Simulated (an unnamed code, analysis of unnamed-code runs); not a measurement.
# A defect in a sheet: V_Pb-I_O in monolayer PbO

We look for the structure, spin, formation energy and gap states of neutral V_Pb-I_O in monolayer PbO. Model: a cell of 32 host atoms with 1 Pb and 1 O taken out and 1 I put in.

Method: plane-wave PAW DFT, PBE; supercells relaxed in a periodic cell with vacuum, the primitive cell and the final single points with the Coulomb interaction cut along the normal, in the unnamed code.

**1. The starting structure**

The cell holds 31 atoms: 15 Pb, 15 O and 1 I. Its edges and angles: a = 10.454 Å, b = 11.477 Å, c = 32.000 Å, α = 90.0°, β = 90.0°, γ = 90.0°. It derives from PbO (PbO monolayer (from Pca2_1)), repeated 2×2×1. Vacuum lies along c. Nearest the centre at fractional (0.596, 0.522, 0.469): I30 at 1.12 Å, O13 at 2.44 Å, O6 at 2.53 Å, Pb27 at 2.80 Å, Pb19 at 2.84 Å, O24 at 3.40 Å, Pb10 at 3.66 Å, O31 at 3.67 Å.

Structure file:

```xyz
31
Lattice="10.4541 0.0000 0.0000 0.0000 11.4766 0.0000 0.0000 0.0000 32.0000" Properties=species:S:1:pos:R:3
Pb   -0.0740   -0.0079   14.6731
Pb    5.1531    2.8613   17.3269
Pb    2.5395    5.4487   17.3269
Pb    2.5395    2.5795   14.6731
O     4.7022    2.1424   15.2460
O     4.7022    5.0115   16.7540
O     2.0886    0.4293   15.2460
O     2.0886    3.2985   16.7540
Pb   -0.0740    5.7305   14.6731
Pb    5.1531    8.5996   17.3269
Pb    2.5395   11.1870   17.3269
Pb    2.5395    8.3179   14.6731
O     4.7022    7.8807   15.2460
O     4.7022   10.7498   16.7540
O     2.0886    6.1676   15.2460
O     2.0886    9.0368   16.7540
Pb    5.1531   -0.0079   14.6731
Pb   10.3801    2.8613   17.3269
Pb    7.7666    5.4487   17.3269
Pb    7.7666    2.5795   14.6731
O     9.9292    2.1424   15.2460
O     9.9292    5.0115   16.7540
O     7.3157    0.4293   15.2460
O     7.3157    3.2985   16.7540
Pb   10.3801    8.5996   17.3269
Pb    7.7666   11.1870   17.3269
Pb    7.7666    8.3179   14.6731
O     9.9292    7.8807   15.2460
O     9.9292   10.7498   16.7540
I     7.3157    6.1676   15.2460
O     7.3157    9.0368   16.7540
```

The cell's shortest repeat is 10.5 Å.

**2. The perfect sheet**

One layer is cut from the bulk crystal and relaxed, atoms and in-plane cell, with the Coulomb interaction cut along the normal so that the layer doesn't feel its images.

cell/input.yaml reads:

```yaml
crystal:
  lattice:
    - [5.4517, 0.0, 0.0]
    - [0.0, 5.79079, 0.0]
    - [0.0, 0.0, 26.636606]
  atoms:
    - { symbol: Pb, position: [0.0, 0.0, 0.4505079] }
    - { symbol: Pb, position: [1.0, 0.5, 0.5494921] }
    - { symbol: Pb, position: [0.5, 0.948162, 0.5494921] }
    - { symbol: Pb, position: [0.5, 0.448162, 0.4505079] }
    - { symbol: O, position: [0.885434, 0.358414, 0.4741726] }
    - { symbol: O, position: [0.885434, 0.858414, 0.5258274] }
    - { symbol: O, position: [0.385434, 0.089748, 0.4741726] }
    - { symbol: O, position: [0.385434, 0.589748, 0.5258274] }
  periodic: [true, true, false]
basis:
  ecutwfc: 420
  xc_grid: 2
hamiltonian:
  xc: pbe
kpoints:
  mp_grid: { grid: [6, 6, 1] }
scf:
  occupations: { method: fermi_dirac, width: 0.02 }
  max_iter: 100
relax:
  f_tol: 0.005
  max_steps: 60
  cell: {}
output:
  forces: true
checkpoint:
  write: "../cell.run"
  compress: false
  write_wavefunctions: false
  write_every: 100000
```

Run with:

```console
dft run input.yaml --threads 8 --pin off --max-ram 15073MiB --backend cpu --events-out ev --progress --plain --runs-dir out
```

Numbers of over 12 decimals in the logs are rounded to 6 here.

Log:

```text
[... repeated set-up lines and file paths are left out, and long positions are rounded to six places ...]
Warning: crystal.periodic: the lattice vector that does not repeat stood 0.000° off the slab's normal, 26.637 Å along it as the deck builds it. [...]
crystal.periodic: the lattice vector that does not repeat stood 0.000° off the slab's normal, 26.637 Å along it as the deck builds it. [...]
Engine: dft, aarch64-unknown-linux-gnu
Pseudopotentials: kind: paw
Pseudopotential: Pb, paw, valence charge 14, recommended cutoff 420 eV (normal), Pb.paw
Pseudopotential: O, paw, valence charge 6, recommended cutoff 420 eV (normal), O.paw
Functional definition: PBE
  parameter kappa = 0.804
  parameter beta = 0.066725
  exchange = pbe_x(kappa = kappa, mu = beta*pi^2/3)
  correlation = pbe_c(beta = beta)
Crystal: 8 atoms, lattice volume = 917.831 Å³
Basis set: ecut = 420 eV, 17981 PW (Γ), exchange–correlation on 80×80×400 points (8 copies of the dense FFT grid, shifted against one another)
Bands: 48, of which v1, the nominal top of the filled ones, is band 40 counted from 1 (39 counted from 0)
Symmetry: 4 space group operations
Space group: Pca21 (ITA 29), of the structure as read, at distance tolerance 9.7e-5 Å
k-points: 16 of 36 (time reversal used)
Non-local potential: Pb, projectors of the file, l = 0: 2, l = 1: 2, l = 2: 2, l = 3: 2
Non-local potential: O, projectors of the file, l = 0: 2, l = 1: 2, l = 2: 1
PAW form: soft (Blöchl's): semilocal exchange-correlation on the pseudo side does not see the compensation charge
PAW one-centre angular grid: Pb, 590 points (default); XC on 64 Gauss nodes
PAW one-centre angular grid: O, 110 points (default); XC on 64 Gauss nodes
Initial density: superposition of atomic densities (neutral atoms: chi_scale 0, normalization atom), corrected by the library's trained network
Initial wavefunctions: pseudopotential atomic-orbital guess
Functional: x = pbe(κ = 0.804, μ = 0.219515), c = pbe(β = 0.066725)
SCF iter   1: F=—  HF=-49894.075991 eV  |F-HF|=—  |Δ(HF+E_count)|=         —  Δρ=7.02e-4  dr2=4.70e-3  ethr=1.77e-3  ⟨swp⟩=12.9  Hψ=4331  notcnv=0
preconditioner: auto → Resta (q_TF=auto, 1.817 Å⁻¹)  ε∞=1.6  [insulator: Δε(μ)=3.033 eV  Ē_g=14.620 eV  σ=0.020 eV  W_gap=1.00  n_scr=104 (ndim 8)  ℏωp=11.0 eV  f_vac=0.775  D(μ)=0.00/eV (n_scr^D=0)  ε∞_Penn≈1.6  vacuum switching on, ρ_ref=1.6e-2 e/Å³]
SCF iter   2: F=—  HF=-49894.084272 eV  |F-HF|=—  |Δ(HF+E_count)|=   8.28e-3  Δρ=3.55e-4  dr2=1.11e-3  ethr=5.87e-6  ⟨swp⟩=4.2  Hψ=2550  notcnv=0  defer=53
SCF iter   3: F=—  HF=-49894.085402 eV  |F-HF|=—  |Δ(HF+E_count)|=   1.13e-3  Δρ=3.19e-4  dr2=9.72e-4  ethr=1.39e-6  ⟨swp⟩=3.6  Hψ=1721  notcnv=0  defer=53
[...]
relax step  11: F+E_penalty+E_count = -49894.10809715 eV  Δ(F+E_penalty+E_count) = +4.100e-3 eV  max|allowed force component| = 3.781e-3 eV/Å  Δτ_max = 0.0000 Å  P = -0.009 N/m  Ω = 872.032 Å³  fix = [c, alpha, beta]  reactions: c -0.000 N/m  stress off target by 1.30e-2 N/m on what of the cell is left free  SCF on the basis re-selected at this cell (its energy is not comparable with the rows above)  (7 SCF iters)
basis re-selected at this cell: Δ(F+E_penalty+E_count) = +4.100e-3 eV, ΔP = -0.016 N/m vs the last step (what re-selecting the basis moved, of the pressure what is left beyond the Pulay correction that the steps carried, after the strain that the cell walked [...]
SCF converged after 7 iterations
Free energy (F): -49894.108097 eV
Harris-Foulkes:  -49894.108097 eV  (|F-HF|=1.82e-10)
Internal energy: -49894.108097 eV  (E = F + TS)
E sigma→0 (E₀):  -49894.108097 eV
Fermi energy:    -3.358390 eV
--- Per-component energies (eV) ---
  E_band       = -1212.241553
  E_kinetic    = 1848.687101
  E_local      = -118057.475242  (includes V_loc(G=0)·N_el)
  E_nonlocal   = 1595.210338
  E_hartree    = 57892.756040
  E_xc         = -1175.424125
  E_vxc        = -902.293404  (∫ρ·V_xc dr)
  E_paw        = -42254.963465  (= ΣΔE_a)
  E_vpaw       = -1481.891819  (= ΣTr[D̂ρ^β])
  E_aug_tail   = 0.009653  (compensation charges beyond the density's cutoff)
  E_ewald      = 50257.091602
  E_smearing   = -0.000000  (= −TS)
  E_closure    = -0.000000  (closes the sum)
  Σ components = -49894.108097   (vs F -49894.108097, Δ=0.00e0)
--- Forces (eV/Å), atoms counted from 1 ---
  atom   1  Pb    -0.00328455     0.00008152    -0.00378107
  atom   2  Pb    -0.00328455     0.00008152     0.00378107
  atom   3  Pb    -0.00328455    -0.00008152     0.00378107
  atom   4  Pb    -0.00328455    -0.00008152    -0.00378107
  atom   5  O      0.00328441    -0.00188836     0.00157728
  atom   6  O      0.00328441    -0.00188836    -0.00157728
  atom   7  O      0.00328441     0.00188836     0.00157728
  atom   8  O      0.00328441     0.00188836    -0.00157728
  max |Σ_I F_I| component: 5.65e-7 eV/Å
--- 2D stress c σ (N/m, compression-positive) ---
       -0.005814       0.000000       0.000000
        0.000000      -0.012994       0.000000
        0.000000       0.000000      -0.000000
  P = ½ c Tr σ = -0.0094 N/m
--- Relaxed structure (9 steps of the walk, 9 accepted, 2 SCFs on fresh bases) ---
  F+E_penalty+E_count = -49894.10809715 eV   max|allowed force component| = 3.781e-3 eV/Å   (the final SCF, on the basis selected at the relaxed cell)
  cell:  # Å, volume = 872.0321 Å³
    - [5.227038, 1.5213957224985466e-17, 0]
    - [1.616024934586892e-17, 5.738308, 0]
    - [0, 0, 29.073206]
  atoms:
    - { symbol: Pb, position: [-0.014151, -0.001368, 0.412454] }
    - { symbol: Pb, position: [0.985849, 0.498632, 0.503737] }
    - { symbol: Pb, position: [0.485849, 0.949530, 0.503737] }
    - { symbol: Pb, position: [0.485849, 0.449530, 0.412454] }
    - { symbol: O, position: [0.899585, 0.373343, 0.432159] }
    - { symbol: O, position: [0.899585, 0.873343, 0.484032] }
    - { symbol: O, position: [0.399585, 0.074819, 0.432159] }
    - { symbol: O, position: [0.399585, 0.574819, 0.484032] }
```

The job ended after 86 s (8 threads of Arm Neoverse V1, shared host; peak memory 2 GiB; 10 min of CPU time).

The in-plane vectors went from 5.452 and 5.791 Å, as in the bulk, to 5.227 and 5.738 Å; the layer is 2.65 Å thick between its outer atoms.

**3. Does the sheet stay flat and symmetric?**

The defect-free supercell is relaxed from atoms displaced by 0.08 Å at random. A buckling or a charge-density wave of the sheet itself would otherwise be counted to the defect.

pristine.relax/input.yaml reads:

```yaml
crystal:
  lattice:
    - [10.454076216, 0.0, 0.0]
    - [0.0, 11.4766169068, 0.0]
    - [0.0, 0.0, 15.0]
  atoms:
    - { symbol: Pb, position: [-0.0070756358, -0.0006842265, 0.4115372001] }
    - { symbol: Pb, position: [0.4929243642, 0.2493157735, 0.5884627999] }
    - { symbol: Pb, position: [0.2429243642, 0.4747652265, 0.5884627999] }
    - { symbol: Pb, position: [0.2429243642, 0.2247652265, 0.4115372001] }
[... 22 atom lines left out ...]
    - { symbol: Pb, position: [0.7429243642, 0.9747652265, 0.5884627999] }
    - { symbol: Pb, position: [0.7429243642, 0.7247652265, 0.4115372001] }
    - { symbol: O, position: [0.9497926358, 0.6866717312, 0.4497302098] }
    - { symbol: O, position: [0.9497926358, 0.9366717312, 0.5502697902] }
    - { symbol: O, position: [0.6997926358, 0.5374092688, 0.4497302098] }
    - { symbol: O, position: [0.6997926358, 0.7874092688, 0.5502697902] }
basis:
  ecutwfc: 420
  xc_grid: 2
hamiltonian:
  xc: pbe
kpoints:
  mp_grid: { grid: [1, 1, 1] }
scf:
  occupations: { method: fermi_dirac, width: 0.01 }
  max_iter: 100
output:
  forces: true
relax:
  f_tol: 0.015
  max_steps: 100
  random_displacement: { amplitude: 0.08, seed: 3865 }
```

Log:

```text
[...]
Crystal: 32 atoms, lattice volume = 1799.661 Å³
Basis set: ecut = 420 eV, 35155 PW (Γ), exchange–correlation on 144×160×216 points (8 copies of the dense FFT grid, shifted against one another)
Bands: 192, of which v1, the nominal top of the filled ones, is band 160 counted from 1 (159 counted from 0)
Symmetry: 1 space group operations
k-points: 1
[...]
SCF iter   1: F=—  HF=-199575.606924 eV  |F-HF|=—  |Δ(HF+E_count)|=         —  Δρ=1.00e-3  dr2=2.27e-2  ethr=1.77e-3  ⟨swp⟩=7.0  Hψ=866  notcnv=0  defer=8
[...]
SCF iter   7: F=-199575.635125 eV  HF=-199575.635123 eV  |F-HF|=1.29e-6  |Δ(HF+E_count)|=   2.90e-6  Δρ=8.59e-6  dr2=1.28e-6  ethr=1.76e-9  ⟨swp⟩=4.0  Hψ=586  notcnv=0
SCF 1 converged in 7 iterations: F = -199575.635125 eV  dr2 = 1.28e-6
[...]
- { symbol: O, position: [0.448396, 0.433551, 0.549568] }
    - { symbol: O, position: [0.198489, 0.040460, 0.451893] }
    - { symbol: O, position: [0.198435, 0.290601, 0.549303] }
    - { symbol: Pb, position: [-0.006022, 0.497870, 0.411786] }
    - { symbol: Pb, position: [0.493955, 0.747816, 0.589672] }
    - { symbol: Pb, position: [0.243782, 0.976266, 0.589603] }
    - { symbol: Pb, position: [0.243949, 0.726492, 0.412086] }
    - { symbol: O, position: [0.448497, 0.683641, 0.451987] }
    - { symbol: O, position: [0.448455, 0.933514, 0.549812] }
    - { symbol: O, position: [0.198541, 0.540692, 0.451737] }
    - { symbol: O, position: [0.198466, 0.790519, 0.549790] }
[...]
- { symbol: Pb, position: [0.493677, 0.497935, 0.411935] }
    - { symbol: Pb, position: [0.993778, 0.747735, 0.589518] }
    - { symbol: Pb, position: [0.743978, 0.976298, 0.589481] }
    - { symbol: Pb, position: [0.743791, 0.726253, 0.411992] }
    - { symbol: O, position: [0.948395, 0.683462, 0.451861] }
    - { symbol: O, position: [0.948539, 0.933450, 0.549568] }
    - { symbol: O, position: [0.698364, 0.540512, 0.451732] }
    - { symbol: O, position: [0.698513, 0.790554, 0.549683] }
[key lines of the parts left out:]
SCF converged after 7 iterations
Free energy (F): -199576.445406 eV
Fermi energy:    1.079205 eV
```

Wall time 19 s (8 threads); peak memory 1.4 GiB.

At the zone centre alone the symmetric supercell lies within 1 meV an atom of the primitive cell's dense mesh.

It ends 0.035 eV below the symmetric cell, so the symmetric sheet is kept as the host.

**4. Band edges against the vacuum level**

With the interaction cut along the normal, the potential far from the sheet is the zero of energy, so band edges and defect states of different cells share one scale, as long as a cell has no dipole along the normal.

host/input.yaml reads:

```yaml
crystal:
  lattice:
    - [5.227038108, 0.0, 0.0]
    - [0.0, 5.7383084534, 0.0]
    - [0.0, 0.0, 32.0]
  atoms:
    - { symbol: Pb, position: [-0.0141512716, -0.001368453, 0.4585330625] }
    - { symbol: Pb, position: [0.9858487284, 0.498631547, 0.5414669375] }
    - { symbol: Pb, position: [0.4858487284, 0.949530453, 0.5414669375] }
    - { symbol: Pb, position: [0.4858487284, 0.449530453, 0.4585330625] }
    - { symbol: O, position: [0.8995852716, 0.3733434623, 0.4764360358] }
    - { symbol: O, position: [0.8995852716, 0.8733434623, 0.5235639642] }
    - { symbol: O, position: [0.3995852716, 0.0748185377, 0.4764360358] }
    - { symbol: O, position: [0.3995852716, 0.5748185377, 0.5235639642] }
  periodic: [true, true, false]
basis:
  ecutwfc: 420
  xc_grid: 2
hamiltonian:
  xc: pbe
kpoints:
  mp_grid: { grid: [2, 2, 1] }
  band_path: { path: [VBM, CBM], npoints: 1 }
scf:
  occupations: { method: fixed }
  max_iter: 100
output:
  forces: true
  eigenvalues: true
  write_potential: true
  volumetric_format: npy
```

Log:

```text
[...]
Crystal: 8 atoms, lattice volume = 959.819 Å³
Basis set: ecut = 420 eV, 18689 PW (Γ), exchange–correlation on 72×80×432 points (8 copies of the dense FFT grid, shifted against one another)
Bands: 48, of which v1, the nominal top of the filled ones, is band 40 counted from 1 (39 counted from 0)
Symmetry: 4 space group operations
[...]
k-points: 4
[...]
SCF iter   1: F=—  HF=-49894.092835 eV  |F-HF|=—  |Δ(HF+E_count)|=         —  Δρ=6.33e-4  dr2=3.20e-3  ethr=1.77e-3  ⟨swp⟩=6.5  Hψ=820  notcnv=0  defer=21
[...]
SCF iter   7: F=-49894.102646 eV  HF=-49894.102646 eV  |F-HF|=3.02e-8  |Δ(HF+E_count)|=   5.37e-7  Δρ=1.15e-6  dr2=2.05e-8  ethr=1.25e-10  ⟨swp⟩=33.2  Hψ=2517  notcnv=0
SCF 1 converged in 7 iterations: F = -49894.102646 eV  dr2 = 2.05e-8
[...]
NSCF: frozen V_eff on 16 k-points
[...]
SCF converged after 7 iterations
Free energy (F): -49894.102646 eV
[...]
Internal energy: -49894.102646 eV  (E = F + TS)
E sigma→0 (E₀):  -49894.102646 eV
Fermi energy:    -4.862491 eV
[...]
--- Forces (eV/Å), atoms counted from 1 ---
  atom   1  Pb    -0.00473873    -0.05292598    -0.03320534
  atom   2  Pb    -0.00473873    -0.05292598     0.03320534
  atom   3  Pb    -0.00473873     0.05292598     0.03320534
  atom   4  Pb    -0.00473873     0.05292598    -0.03320534
  atom   5  O      0.00474525    -0.05551757     0.07268158
  atom   6  O      0.00474525    -0.05551757    -0.07268158
  atom   7  O      0.00474525     0.05551757     0.07268158
  atom   8  O      0.00474525     0.05551757    -0.07268158
  max |Σ_I F_I| component: 2.61e-5 eV/Å
--- Band table (eV) ---
[...]
[... further k-points left out ...]
  ° read free of the cell's end (the report's vacuum.weakly_bound_levels)
```

Wall time 29 s (8 threads); peak memory 2.2 GiB; 3.8 min of CPU time.

The band edges were searched for over the zone, on the density of this mesh. The valence top lies 4.86 eV and the conduction bottom 1.94 eV below the vacuum level: a gap of 2.93 eV.

(Part 1 of 3 ends here.)

[Logs are printed without paths, hosts, clocks, repeated set-up lines and the standing remarks that a program may print on its own settings, such as how far it seeks lower states.]

[Hosts, paths, dates, database ids (printed as entryN), source tags and the programs' standing remarks are cut or masked in the printed files.]

[Maps of the electrostatic potential energy from the unnamed code leave out the sawtooth potential of an applied field or a dipole correction, so their vacuum need not be flat.]
